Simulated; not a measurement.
# Polarisability and absorbance of two-dimensional VO2 (model structure)

Aim: how much light one layer of VO2 (model structure) absorbs, and at which energies. The cell was made here by substitution or stacking, whether or not such a phase is known.

Method: DFT, PBE, plane-wave PAW, default files, scalar-relativistic, independent-particle optical response without local fields.

This is a report of a sequence of runs, with most program output left out.

## Step 1: Set-up

The cell holds 3 atoms: 1 V and 2 O. Its edges and angles: a = 2.571 Å, b = 2.571 Å, c = 28.578 Å, α = 90.0°, β = 90.0°, γ = 120.0°. All S replaced by O in a single layer of VS2. Vacuum lies along c. The height across the vacuum is the one that the program set for its solve, not the one typed.

## Step 2: Relaxation

The structure was built or cut out here, so it is relaxed before any spectrum is computed.

This step: DFT, PBE, plane-wave PAW, default files, scalar-relativistic, relaxation.

The input, input.yaml:

```yaml
crystal:
  lattice:
    - [2.57133095, 0.0, 0.0]
    - [-1.28566547, 2.22683792, 0.0]
    - [0.0, 0.0, 18.96166474]
  atoms:
    - { symbol: V, position: [0.0, 0.0, 0.5], spin: 2.0 }
    - { symbol: O, position: [0.33333333, 0.66666667, 0.56299323] }
    - { symbol: O, position: [0.33333333, 0.66666667, 0.43700677] }
  periodic: [true, true, false]
magnetization:
  spin_polarized: true
kpoints:
  mp_grid: { grid: [12, 12, 1] }
scf:
  occupations: { method: fermi_dirac, width: 0.05 }
hamiltonian:
  xc: pbe
  pseudopotentials: { kind: paw }
output:
  forces: true
  stress: true
relax:
  f_tol: 0.02
  max_steps: 50
  cell: {}
```

Launch:

```console
> dft run input.yaml --threads 4 --pin off --max-ram 8192MiB --backend cpu --events-out ev --progress --plain --runs-dir out
```

Run time: 9.3 s. Hardware: 4 threads of AMD EPYC 9R45, shared host; peak memory 0.61 GiB.

With the open boundary the program solves in a cell lengthened to 28.6 Å along the normal; volumes below are of that cell.

Step by step:

| step | energy less that of the first step (eV) | largest force component (eV/Å) | volume (Å³) |
| --- | --- | --- | --- |
| 1 | 0.0000 | 0.7879 | 163.63 |
| 2 | -0.4380 | 0.6031 | 179.70 |
| 3 | -0.4634 | 0.2811 | 183.04 |
| 4 | -0.4665 | 0.0087 | 184.26 |
| 5 | -0.4665 | 0.0005 | 184.32 |
| 6* | -0.5093 | 0.0062 | 184.32 |
| 7 | -0.5102 | 0.0018 | 185.78 |
| 8 | -0.5101 | 0.0004 | 185.96 |
| 9* | -0.5115 | 0.0001 | 185.96 |

Relaxation steps marked * repeat the geometry before them on a plane-wave basis chosen anew for their cell, so energy and pressure can jump there.

The run keeps the 12 symmetry operations that it works with, so distortions that break them were not tested.

| cell as run | before | after | change |
| --- | --- | --- | --- |
| a (Å) | 2.571 | 2.741 | +6.6 % |
| b (Å) | 2.571 | 2.741 | +6.6 % |

The atoms that moved most (Å, along periodic axes as changes of fractional coordinates times the final cell, across vacuum about the mean position):

| atom | dx | dy | dz | length |
| --- | --- | --- | --- | --- |
| O2 | 0.000 | 0.000 | -0.061 | 0.061 |
| O3 | 0.000 | 0.000 | 0.061 | 0.061 |

Final coordinates:

```
V O
1.0
     2.74114    0.00000    0.00000
    -1.37057    2.37390    0.00000
     0.00000    0.00000   28.57783
V O
1 2
Direct
  0.00000 0.00000 0.33175
  0.33333 0.66667 0.37143
  0.33333 0.66667 0.29208
```

The relaxation ends with a largest force component of 7.7e-5 eV/Å.

## Step 3: Ground state and bands

First the ground state: is it a metal or has it a gap?

This step: DFT, PBE, plane-wave PAW, default files, scalar-relativistic, ground state.

The cell differs from the one that the last finished run ended in (c 28.578 → 17.270 Å).

The input, input.yaml:

```yaml
crystal:
  lattice:
    - [2.7411403103, -3.1e-09, 0.0]
    - [-1.3705701525, 2.3738971456, 0.0]
    - [0.0, 0.0, 17.27]
  atoms:
    - { symbol: V, position: [0.0, 0.0, 0.5], spin: 2.0 }
    - { symbol: O, position: [0.3333333333, 0.6666666667, 0.5656526815] }
    - { symbol: O, position: [0.3333333333, 0.6666666667, 0.4343473185] }
magnetization:
  spin_polarized: true
kpoints:
  mp_grid: { grid: [11, 11, 1] }
  band_path:
    path:
      - [0.0, 0.0, 0.0]
      - [0.5, 0.0, 0.0]
      - [0.33333333, 0.33333333, 0.0]
      - [0.0, 0.0, 0.0]
    npoints: 20
scf:
  occupations: { method: fermi_dirac, width: 0.05 }
  n_extra_bands: 8
hamiltonian:
  xc: pbe
  pseudopotentials: { kind: paw }
output:
  forces: true
  stress: true
  populations: true
  write_bands: true
  write_density: true
  write_potential: true
  elf: true
  volumetric_format: npy
```

Wall time 2 s (4 threads); peak memory 0.56 GiB.

This step gave:

| Item | Value |
| --- | --- |
| free energy | -4048.6121 eV |
| Fermi energy | -2.958 eV |
| magnetization | 0.6832 μB |
| absolute magnetization | 0.7312 μB |
| site moments | 0.4709, -0.001285, -0.001285 μB |
| electrons | 25 |
| symmetry operations | 12 |
| gap on the path | 0 eV |

There are states at the Fermi level within the smearing, so the occupations stay smeared and the carriers get a Drude term. The cell is left with forces up to 0.02 eV/Å after its relaxation.

Both spins together. The electronic bands at the labelled points (eV, zero at the Fermi level; # counts the bands kept):

| point | #10 | #11 | #12 | #13 | #14 | #15 | #16 | #17 |
| --- | --- | --- | --- | --- | --- | --- | --- | --- |
| Γ | -2.67 | -1.68 | -1.66 | 0.99 | 1.73 | 2.52 | 2.52 | 2.58 |
| halfway | -3.27 | -1.45 | -1.42 | -0.23 | 0.46 | 2.19 | 2.54 | 2.69 |
| M | -2.59 | -1.69 | -1.63 | -0.29 | 0.39 | 1.94 | 1.95 | 2.58 |
| halfway | -3.16 | -1.77 | -1.71 | -0.56 | 0.13 | 1.40 | 2.23 | 2.68 |
| K | -3.09 | -2.00 | -1.91 | -0.47 | 0.17 | 0.94 | 1.83 | 3.10 |
| halfway | -3.24 | -1.38 | -1.35 | -0.52 | 0.18 | 2.17 | 2.49 | 2.67 |
| Γ | -2.67 | -1.68 | -1.66 | 0.99 | 1.73 | 2.52 | 2.52 | 2.58 |

Spin density in the ca plane at fractional y = 0.667, with atoms of O within 0.2 Å of it.

Ten even steps from '0' (-0.02 e/Å³) to '9' (0.10 e/Å³), each cell a mean:
```
11111111111111111111269421111111111111111111
11111111111111111111269421111111111111111111
11111111111111111111245311111111111111111111
11111111111111111110122101111111111111111111
11111111111111111230011102211111111111111111
11111111111111111230011102311111111111111111
11111111111111111110122101111111111111111111
11111111111111111111145211111111111111111111
```
Atoms in or near the plane, at fractional coordinates: O at (0.57, 0.33), O at (0.43, 0.33).

Valence density in the ca plane at fractional y = 0.667, with atoms of O within 0.2 Å of it. It is the smooth field of the valence electrons, not physical close to the nuclei.

Ten steps, logarithmic in the rise over the least value, from '0' (0.0 e/Å³) to '9' (6.2 e/Å³), each cell a mean:
```
00000000000000000123456432100000000000000000
00000000000000000123456432100000000000000000
00000000000000001245444454310000000000000000
00000000000000001478644577530000000000000000
00000000000000002699854799841000000000000000
00000000000000002699854799841000000000000000
00000000000000001478754688631000000000000000
00000000000000001245544455310000000000000000
```
Atoms in or near the plane, at fractional coordinates: O at (0.57, 0.33), O at (0.43, 0.33).

## Step 4: Spectrum

With the density converged, the vertical transitions are summed over the zone.

This step: DFT, PBE, plane-wave PAW, default files, scalar-relativistic, independent-particle optical response without local fields.

input.yaml, the sections that differ from step 3:

```yaml
kpoints:
  mp_grid: { grid: [15, 15, 1] }
scf:
  occupations: { method: fermi_dirac, width: 0.05 }
output:
  optics:
    e_range: [0, 20]
    de: 0.05
    sigma: 0.05
    drude_damping: 0.05
    nscf_kmesh: { grid: [27, 27, 1] }
    bands: { spectra_wanted_up_to: 20 }
# crystal, magnetization, hamiltonian: as in step 3
```

Elapsed: 23 s, on 4 threads; peak memory 2.1 GiB.

Numbers from this step:

- magnetization: 0.6697 μB
- absolute magnetization: 0.7171 μB
- site moments: 0.4617, -0.001452, -0.001452 μB
- strongest absorbance peak: 5.816 eV
- peak absorbance: 17.80 %
- bands summed: 49
- spectra valid up to: 26.97 eV
- program's estimate of the k-sum error in Im epsilon: 0.15 %
- electrons in the f-sum: 13.78

The absorbance of the free sheet, E ∥ x or y has structure finer than the step of the table below, so its rows give means over 0.5 eV, whole bins alone (the curve runs from 0.3 to 20 eV). Peaks (eV: height): 2.60: 11.8, 3.00: 8.20, 4.55: 11.8, 5.80: 17.8, 6.85: 16.1, 8.40: 6.59.

Table of absorbance of the free sheet, E ∥ x or y by photon energy; means over each step:

photon energy (eV), absorbance of the free sheet, E ∥ x or y (%) and a bar:
```
      1.0        0.1 
      1.5        1.9 ###
      2.0        5.8 ###########
      2.5        9.2 #################
      3.0        5.3 ##########
      3.5        1.7 ###
      4.0        5.3 ##########
      4.5        9.6 ##################
      5.0        8.7 ################
      5.5       13.2 #########################
      6.0       16.0 ##############################
      6.5       13.2 #########################
      7.0       13.0 ########################
      7.5        8.9 #################
      8.0        4.4 ########
      8.5        4.2 ########
      9.0        2.5 #####
      9.5        0.8 #
     10.0        0.4 #
     10.5        2.7 #####
     11.0        2.8 #####
     11.5        2.9 #####
     12.0        3.4 ######
     12.5        3.4 ######
     13.0        3.7 #######
     13.5        3.8 #######
     14.0        3.9 #######
     14.5        3.3 ######
     15.0        2.6 #####
     15.5        2.5 ####
     16.0        3.0 #####
     16.5        2.7 #####
     17.0        3.0 ######
     17.5        3.6 #######
     18.0        4.8 #########
     18.5        5.2 ##########
     19.0        5.7 ##########
     19.5        7.8 ##############
```

The Im polarisability per area, E ∥ x or y has structure finer than the step of the table below, so its rows give means over 0.5 eV, whole bins alone (the curve runs from 0.3 to 20 eV). Peaks (eV: height): 2.60: 8.14, 3.00: 4.69, 4.55: 4.65, 5.80: 5.91, 6.85: 4.44.

Table of Im polarisability per area, E ∥ x or y by photon energy; means over each step:

| photon energy (eV) | Im polarisability per area, E ∥ x or y (Å) |
| --- | --- |
| 1.0 | 0.171 |
| 1.5 | 1.95 |
| 2.0 | 4.80 |
| 2.5 | 6.44 |
| 3.0 | 2.94 |
| 3.5 | 0.788 |
| 4.0 | 2.20 |
| 4.5 | 3.72 |
| 5.0 | 3.01 |
| 5.5 | 4.36 |
| 6.0 | 5.06 |
| 6.5 | 3.71 |
| 7.0 | 3.41 |
| 7.5 | 2.05 |
| 8.0 | 0.926 |
| 8.5 | 0.811 |
| 9.0 | 0.453 |
| 9.5 | 0.141 |
| 10.0 | 0.0616 |
| 10.5 | 0.416 |
| 11.0 | 0.410 |
| 11.5 | 0.408 |
| 12.0 | 0.455 |
| 12.5 | 0.445 |
| 13.0 | 0.468 |
| 13.5 | 0.465 |
| 14.0 | 0.450 |
| 14.5 | 0.367 |
| 15.0 | 0.276 |
| 15.5 | 0.257 |
| 16.0 | 0.304 |
| 16.5 | 0.261 |
| 17.0 | 0.290 |
| 17.5 | 0.337 |
| 18.0 | 0.443 |
| 18.5 | 0.468 |
| 19.0 | 0.497 |
| 19.5 | 0.678 |

Re polarisability per area, E ∥ x or y against photon energy:

photon energy (eV), Re polarisability per area, E ∥ x or y (Å) and a bar from the least value:
```
      0.5       -7.4 
      1.0        2.1 ####################
      1.5        5.3 ###########################
      2.0        6.6 ##############################
      2.5        2.1 ####################
      3.0        0.0 ################
      3.5        0.6 #################
      4.0        2.7 ######################
      4.5        2.4 #####################
      5.0        1.7 ####################
      5.5        2.2 #####################
      6.0       -1.2 #############
      6.5       -0.7 ##############
      7.0       -2.6 ##########
      7.5       -2.3 ###########
      8.0       -2.1 ###########
      8.5       -2.0 ############
      9.0       -1.5 #############
      9.5       -1.0 ##############
     10.0       -0.5 ###############
     10.5       -0.3 ###############
     11.0       -0.3 ###############
     11.5       -0.2 ###############
     12.0       -0.2 ###############
     12.5       -0.2 ################
     13.0       -0.2 ###############
     13.5       -0.2 ################
     14.0       -0.3 ###############
     14.5       -0.2 ###############
     15.0       -0.2 ###############
     15.5       -0.1 ################
     16.0       -0.1 ################
     16.5        0.0 ################
     17.0        0.1 ################
     17.5        0.1 ################
     18.0        0.2 ################
     18.5        0.1 ################
     19.0        0.2 ################
     19.5        0.2 ################
     20.0        0.1 ################
```

## Step 5: Summary of results

| Property | Result |
| --- | --- |
| gap on the path | 0 eV |
| strongest absorbance peak | 5.82 eV |
| peak absorbance | 17.8 % |

At this level (PBE, independent particles) the VO2 sheet is metallic or nearly so and absorbs 8.4 % of green light at normal incidence. In the base run the highest peak of the absorbance, the carriers’ rise at the lowest energies apart, is 17.8 % of normally incident light, at 5.82 eV (E ∥ x, up to 20 eV). The carriers' damping of 0.05 eV is typed, not computed; it shapes the response at the lowest energies. The magnetic state comes from one start and need not be the lowest. In the base run the cell is 17.3 Å high, and the in-plane polarisability is (ε − 1) times that height over 4π; a run in another cell uses its own height. The Fermi-Dirac width of 0.05 eV acts as an electron temperature of 580 K in the carriers' term.

[Logs are printed without paths, hosts, clocks, repeated set-up lines and the standing remarks that a program may print on its own settings, such as how far it seeks lower states.]

[Hosts, paths, dates, database ids (printed as entryN), source tags and the programs' standing remarks are cut or masked in the printed files.]
